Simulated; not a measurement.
**From PBEsol to G0W0: HfS3 (layers cut from the bulk crystal)**

Wanted: the fundamental gap of HfS3 (layers cut from the bulk crystal) with a many-body correction, and what it costs.

Calculated with an electronic-structure code; PBEsol, then G0W0 on it, plane waves, PAW.

Report form: the programs' logs are mostly left out.

### 1. Starting point

The cell holds 8 atoms: 6 S and 2 Hf. Cell: a = 5.134 Å, b = 3.599 Å, c = 38.900 Å, α = 90.0°, β = 90.0°, γ = 90.0°. It derives from HfS3. Vacuum lies along c.

The start is a generated structure, not a measured one. At the settings of the band run the largest force is still 0.07 eV/Å. Spin-orbit coupling is left out unless a step names it. The Coulomb interaction is cut off across the vacuum.

### 2. Relaxing the structure

A relaxation at this level of theory: leftover forces would pass straight into the levels.

This step: DFT, PBEsol-D3(BJ), plane waves, PAW; PAW set soft_1.

input.yaml reads:

```yaml
crystal:
  lattice:
    - [5.1340115123, 0.0, 0.0]
    - [0.0, 3.59888445, 0.0]
    - [0.0, 0.0, 38.9]
  atoms:
    - { symbol: S, position: [0.47284255, 0.75, 0.424772161] }
    - { symbol: S, position: [0.87569681, 0.75, 0.4248039952] }
    - { symbol: Hf, position: [0.67434611, 0.25, 0.4646330187] }
    - { symbol: S, position: [0.1742724, 0.25, 0.4878727003] }
    - { symbol: S, position: [0.67448655, 0.75, 0.5121272997] }
    - { symbol: Hf, position: [0.17441284, 0.75, 0.5353669813] }
    - { symbol: S, position: [0.97306214, 0.25, 0.5751960048] }
    - { symbol: S, position: [0.3759164, 0.25, 0.575227839] }
  periodic: [true, true, false]
kpoints:
  mp_grid: { grid: [4, 6, 1] }
hamiltonian:
  xc: pbesol
  dispersion: d3bj
  pseudopotentials: { kind: paw, paw: { folder: soft_1 }, xc_functional: pbe }
scf:
  occupations: { method: fermi_dirac, width: 0.02 }
relax:
  f_tol: 0.01
  max_steps: 100
  cell: {}
output:
  write_density: true
  write_potential: true
  elf: true
  volumetric_format: npy
```

Run with:

```
$ dft run input.yaml --threads 4 --pin off --max-ram 17510MiB --backend cpu --events-out ev --progress --plain --runs-dir out
```

Run time: 42 s. Hardware: 4 threads of Intel Xeon 6975P-C (Granite Rapids), shared host; peak memory 1.4 GiB; 2.5 min of CPU time.

The steps of the relaxation:

| step | energy less that of the first step (eV) | largest force component (eV/Å) | volume (Å³) |
| --- | --- | --- | --- |
| 1 | 0.0000 | 0.3336 | 718.74 |
| 2 | 0.0759 | 0.6290 | 687.53 |
| 3 | -0.1057 | 0.0929 | 695.97 |
| 4 | -0.1153 | 0.0277 | 686.61 |
| 5 | -0.1155 | 0.0146 | 687.05 |
| 6 | -0.1155 | 0.0005 | 687.14 |
| 7* | -0.1141 | 0.0008 | 687.14 |

Relaxation steps marked * repeat the geometry before them on a plane-wave basis chosen anew for their cell, so energy and pressure can jump there. Relaxation step 2 was tried and not accepted.

The run keeps the 4 symmetry operations that it works with, so distortions that break them were not tested.

| cell as run | before | after | change |
| --- | --- | --- | --- |
| a (Å) | 5.134 | 4.992 | -2.8 % |
| b (Å) | 3.599 | 3.539 | -1.7 % |

The atoms that moved most (Å, along periodic axes as changes of fractional coordinates times the final cell, across vacuum about the mean position):

| atom | dx | dy | dz | length |
| --- | --- | --- | --- | --- |
| S7 | -0.041 | 0.000 | -0.014 | 0.044 |
| S2 | 0.041 | 0.000 | 0.014 | 0.044 |
| S8 | 0.040 | 0.000 | -0.015 | 0.043 |
| S1 | -0.040 | 0.000 | 0.015 | 0.043 |
| S5 | -0.001 | 0.000 | 0.010 | 0.010 |
| S4 | 0.001 | 0.000 | -0.010 | 0.010 |

### 3. Bands along the symmetry lines

The cheap functional maps the bands first; the places of the edges decide which points the dearer methods must see.

This step: DFT, PBEsol, plane waves, PAW; PAW set soft_1.

The cell differs from the one that the last finished run ended in (c 38.900 → 34.800 Å).

input.yaml reads:

```yaml
crystal:
  lattice:
    - [4.9917651798, 0.0, 0.0]
    - [0.0, 3.5386691292, 0.0]
    - [0.0, 0.0, 34.8]
  atoms:
    - { symbol: S, position: [0.4648247669, 0.75, 0.4163416915] }
    - { symbol: S, position: [0.8839803999, 0.75, 0.4163493427] }
    - { symbol: Hf, position: [0.6743789987, 0.25, 0.4605706274] }
    - { symbol: S, position: [0.1743810998, 0.25, 0.4861492344] }
    - { symbol: S, position: [0.6743778502, 0.75, 0.5138507656] }
    - { symbol: Hf, position: [0.1743799513, 0.75, 0.5394293726] }
    - { symbol: S, position: [0.9647785501, 0.25, 0.5836506573] }
    - { symbol: S, position: [0.3839341831, 0.25, 0.5836583085] }
  periodic: [true, true, false]
kpoints:
  mp_grid: { grid: [4, 6, 1] }
  band_path:
    path: [[0, 0, 0], [0.5, 0, 0], [0.5, 0.5, 0], [0, 0.5, 0], [0, 0, 0]]
    npoints: 10
hamiltonian:
  xc: pbesol
  pseudopotentials: { kind: paw, paw: { folder: soft_1 }, xc_functional: pbe }
scf:
  occupations: { method: fermi_dirac, width: 0.02 }
  n_extra_bands: 6
output:
  eigenvalues: true
  forces: true
  stress: true
  write_density: true
  write_potential: true
  elf: true
  volumetric_format: npy
```

Elapsed: 9.7 s, on 4 threads; peak memory 1.4 GiB; 36 s of CPU time.

Numbers from this step:

| Quantity | Value |
| --- | --- |
| filled bands | 44 |
| gap | 0.8548 eV |
| valence top at | k = (0.200, 0.000, 0.000) |
| conduction bottom at | Γ |
| least direct gap | 0.9429 eV |
| cell height | 34.8 Å |
| thickness between outer atoms | 5.823 Å |
| ionisation potential (top face) | 5.802 eV |
| electron affinity (top face) | 4.947 eV |

The gap is indirect, with the least direct gap 0.09 eV higher.

The electronic bands at the labelled points (eV, zero at the top of the highest nominally filled band):

| point | band 41 | band 42 | band 43 | band 44 | band 45 | band 46 | band 47 | band 48 |
| --- | --- | --- | --- | --- | --- | --- | --- | --- |
| Γ | -0.48 | -0.34 | -0.15 | -0.10 | 0.85 | 1.67 | 3.80 | 3.91 |
| halfway | -0.68 | -0.59 | -0.36 | -0.03 | 1.19 | 1.70 | 2.67 | 2.99 |
| X | -0.86 | -0.86 | -0.28 | -0.28 | 1.16 | 1.16 | 1.68 | 1.68 |
| halfway | -1.17 | -1.17 | -1.03 | -1.03 | 1.26 | 1.26 | 2.94 | 2.94 |
| S | -1.77 | -1.77 | -1.22 | -1.22 | 1.35 | 1.35 | 3.54 | 3.54 |
| halfway | -1.55 | -1.55 | -1.13 | -1.13 | 3.01 | 3.01 | 3.37 | 3.37 |
| Y | -1.98 | -1.98 | -0.94 | -0.94 | 3.57 | 3.57 | 4.19 | 4.19 |
| halfway | -1.26 | -1.10 | -0.80 | -0.72 | 2.49 | 2.90 | 3.90 | 4.03 |
| Γ | -0.48 | -0.34 | -0.15 | -0.10 | 0.85 | 1.67 | 3.80 | 3.91 |

ELF in the ca plane at fractional y = 0.250, with atoms of Hf and S within 0.2 Å of it. It is the smooth field of the valence electrons, not physical close to the nuclei.

Ten even steps from '0' (0.00) to '9' (0.93), each cell a mean:
```
00000000000000000000110125764201488206997410
00000000000000000001111232211000278659997410
00000000000000000000113787400000036788863100
00000000000000000000016898611100001233210000
00000000000000000000016898611100001233210000
00000000000000000000113677300000036788864100
00000000000000000001111232221000378659997410
00000000000000000000110135764211488206997410
00000000000000000000000379987631488315985200
00000000000000000000001588437852256667752000
00000000000000000000001686006862135677521000
00000000000000000000001588537852256667752000
00000000000000000000000379987531488305986200
```
Columns run along c (16.0 Å, from fractional 0.21 to 0.67 of the cell), rows up along a (5.0 Å). Atoms in or near the plane, at fractional coordinates: Hf at (0.46, 0.67), S at (0.49, 0.17), S at (0.58, 0.96), S at (0.58, 0.38).

Electrostatic potential energy in the ca plane at fractional y = 0.250, with atoms of Hf and S within 0.2 Å of it. With pseudopotentials it is smooth inside the atoms' cores, unlike the true potential.

Ten even steps from '0' (-45 eV) to '9' (0 eV), each cell a mean:
```
99999999999999999999998888889999972010489999
99999999999999999999987545789999985102799999
99999999999999999999874111478999998657899999
99999999999999999999862132268999999889999999
99999999999999999999862132268999999889999999
99999999999999999999874211478999998657899999
99999999999999999999987555789999984001699999
99999999999999999999998888888999972010489999
99999999999999999999999986446899983000589999
99999999999999999999999972002789886224799999
99999999999999999999999960010688887667899999
99999999999999999999999972002789886213799999
99999999999999999999999987447899982000589999
```
Columns run along c (16.0 Å, from fractional 0.21 to 0.67 of the cell; values clipped at the 3rd and 97th percentile), rows up along a (5.0 Å). Atoms in or near the plane, at fractional coordinates: Hf at (0.46, 0.67), S at (0.49, 0.17), S at (0.58, 0.96), S at (0.58, 0.38).

### 4. G0W0 on the 4×4×1 mesh

Now the one-shot GW correction: screening in the RPA, then the self-energy of the levels asked for. This step takes PAW set soft_1 files.

This step: G0W0 on PBEsol, plane waves, PAW; PAW set soft_1.

input.yaml, the sections that differ from step 3:

```yaml
kpoints:
  mp_grid: { grid: [4, 4, 1] }
scf:
  occupations: { method: fixed }
  convergence: { dr2_threshold: 1.0e-10 }
gw:
  n_empty_bands: 421
  ecut_chi: 45.0
  qp_bands: [v2, c2]
  qp_kpoints: band_edges
  screening: { model: contour_deformation }
# crystal, hamiltonian: as in step 3
# output: removed
```

Wall time 2.1 min (4 threads); peak memory 4 GiB.

Numbers from this step:

- bands summed: 465
- plane waves in the screening matrix: 409
- q-points in the mesh: 16
- G0W0 gap on the mesh: 1.949 eV
- k of the valence top: 0.25, 0, 0
- k of the conduction bottom: 0, 0, 0
- starting gap on the mesh: 0.8720 eV
- Z at the valence top: 0.7498
- Z at the conduction bottom: 0.7652
- least direct G0W0 gap on the computed points: 2.003 eV

The gap on the mesh goes from 0.87 eV to 1.95 eV, a correction of +1.08 eV. The program marks an edge row as in doubt. Between the two edge states, bare exchange in place of the xc potential would open the gap by 7.05 eV, and correlation takes back 5.97 eV.

Limits: finite bands, cutoff and mesh; coarse mesh for a sheet; no spin-orbit coupling. v1 is the top filled band, c1 the lowest empty one. Levels before and after the correction, in eV, zero at the valence-band top of each column:

|  | conduction bottom | valence top |
| --- | --- | --- |
| Kohn-Sham | 0.87 | 0.00 |
| G0W0 | 1.95 | 0.00 |

|  | level | occupation | energy (eV) |
| --- | --- | --- | --- |
| Kohn-Sham | Γ v2 | 2 | -0.127 |
| Kohn-Sham | Γ v1 | 2 | -0.066 |
| Kohn-Sham | Γ c1 | 0 | 0.872 |
| Kohn-Sham | Γ c2 | 0 | 1.688 |
| Kohn-Sham | (0.25 0 0) v2 | 2 | -0.336 |
| Kohn-Sham | (0.25 0 0) v1 | 2 | 0.000 |
| Kohn-Sham | (0.25 0 0) c1 | 0 | 1.209 |
| Kohn-Sham | (0.25 0 0) c2 | 0 | 1.719 |
| G0W0 | Γ v2 | 2 | -0.100 |
| G0W0 | Γ v1 | 2 | -0.055 |
| G0W0 | Γ c1 | 0 | 1.949 |
| G0W0 | Γ c2 | 0 | 2.842 |
| G0W0 | (0.25 0 0) v2 | 2 | -0.387 |
| G0W0 | (0.25 0 0) v1 | 2 | 0.000 |
| G0W0 | (0.25 0 0) c1 | 0 | 2.321 |
| G0W0 | (0.25 0 0) c2 | 0 | 2.870 |

How the two edges are built up, in eV (the quasiparticle level is the starting level plus Σx plus Σc less Vxc):

| run | edge | start | Σx | Σc | Vxc | Z | QP |
| --- | --- | --- | --- | --- | --- | --- | --- |
| G0W0 | valence top | -5.82 | -18.79 | 2.16 | -16.44 | 0.75 | -6.01 |
| G0W0 | conduction bottom | -4.94 | -9.46 | -3.82 | -14.16 | 0.77 | -4.06 |

The mesh misses an edge: the PBEsol gap is 0.87 eV on it and 0.85 eV over path and its own mesh together. Taking the shift of +1.08 eV as rigid gives 1.93 eV for the zone.

### 5. What spin-orbit coupling does to the gap

Spin-orbit coupling can split or shift the edges; a non-collinear run measures by how much.

This step: DFT, PBEsol with spin-orbit coupling, plane waves, PAW; PAW set soft_1.

input.yaml, as its differences from that of step 4:

```diff
@@ -16,14 +16,18 @@
 kpoints:
-  mp_grid: { grid: [4, 4, 1] }
+  mp_grid: { grid: [6, 8, 1] }
+  band_path:
+    path: [[0, 0, 0], [0.5, 0, 0], [0.5, 0.5, 0], [0, 0.5, 0], [0, 0, 0]]
+    npoints: 10
 hamiltonian:
   xc: pbesol
-  pseudopotentials: { kind: paw, paw: { folder: soft_1 }, xc_functional: pbe }
+  pseudopotentials: { kind: paw_fr, paw: { folder: soft_1 }, xc_functional: pbe }
 scf:
-  occupations: { method: fixed }
-  convergence: { dr2_threshold: 1.0e-10 }
-gw:
-  n_empty_bands: 421
-  ecut_chi: 45.0
-  qp_bands: [v2, c2]
-  qp_kpoints: band_edges
-  screening: { model: contour_deformation }
+  occupations: { method: fermi_dirac, width: 0.02 }
+  n_extra_bands: 12
+magnetization:
+  noncollinear: true
+  spin_orbit: true
+output:
+  eigenvalues: true
+  forces: true
+  stress: true
```

Elapsed: 2.5 min, on 4 threads; peak memory 4.1 GiB; 9.6 min of CPU time.

This step gave:

| Quantity | Value |
| --- | --- |
| filled bands | 88 |
| gap | 0.8570 eV |
| valence top at | k = (0.167, 0.000, 0.000) |
| conduction bottom at | Γ |
| least direct gap | 0.9271 eV |
| cell height | 34.8 Å |
| thickness between outer atoms | 5.823 Å |
| ionisation potential (top face) | 5.796 eV |
| electron affinity (top face) | 4.939 eV |

The gap is that of PBEsol.

With spin-orbit coupling the PBEsol gap goes from 0.855 eV to 0.857 eV, a change no larger than that of the mesh.

### 6. Summary of results

- PBEsol gap: 0.85 eV, indirect
- G0W0 gap on the mesh: 1.95 eV, from k = (0.250, 0.000, 0.000) to k = Γ
- G0W0 gap over the zone (rigid shift): 1.93 eV
- with the spin-orbit change: 1.93 eV
- GW settings: 4×4×1 mesh, 421 empty bands, screening to 45 eV, PAW set soft_1 files
- known limits: not at the basis limit; coarse mesh for a sheet

In words: G0W0 changes the gap by +1.08 eV, from 0.87 eV to 1.95 eV on the mesh: the valence edge shifts by −0.19 eV and the conduction edge by +0.88 eV on the run's own scale; in a sheet such absolute shifts are far from their band limit. Z is 0.75 and 0.77 at the edges, as usual for well-defined quasiparticles. The GW step took 2.1 min, about 13 times the 9.7 s of the PBEsol step. Bands and cutoff are finite, so the gap is not at the basis limit. The miss can reach some tenths of an eV and take either sign; the mesh is an error of its own. The mesh in the plane is coarse for a sheet; gap and any exciton binding can still move on denser ones. The program marks a band-edge row as in doubt, so the gap is less sure than its digits.

[Paths, hosts, dates, memory and timing lines, banners, echoed tables and standing remarks are left out of the program output.]

[Logs are printed without paths, hosts, clocks, repeated set-up lines and the standing remarks that a program may print on its own settings, such as how far it seeks lower states.]

[Runs of the session that timed out or met a known fault of the program may be left out.]

[Cells called generated may have been cut or substituted from an entry of the Crystallography Open Database or the Materials Project.]

[Hosts, paths, dates, database ids (printed as entryN), source tags and the programs' standing remarks are cut or masked in the printed files.]
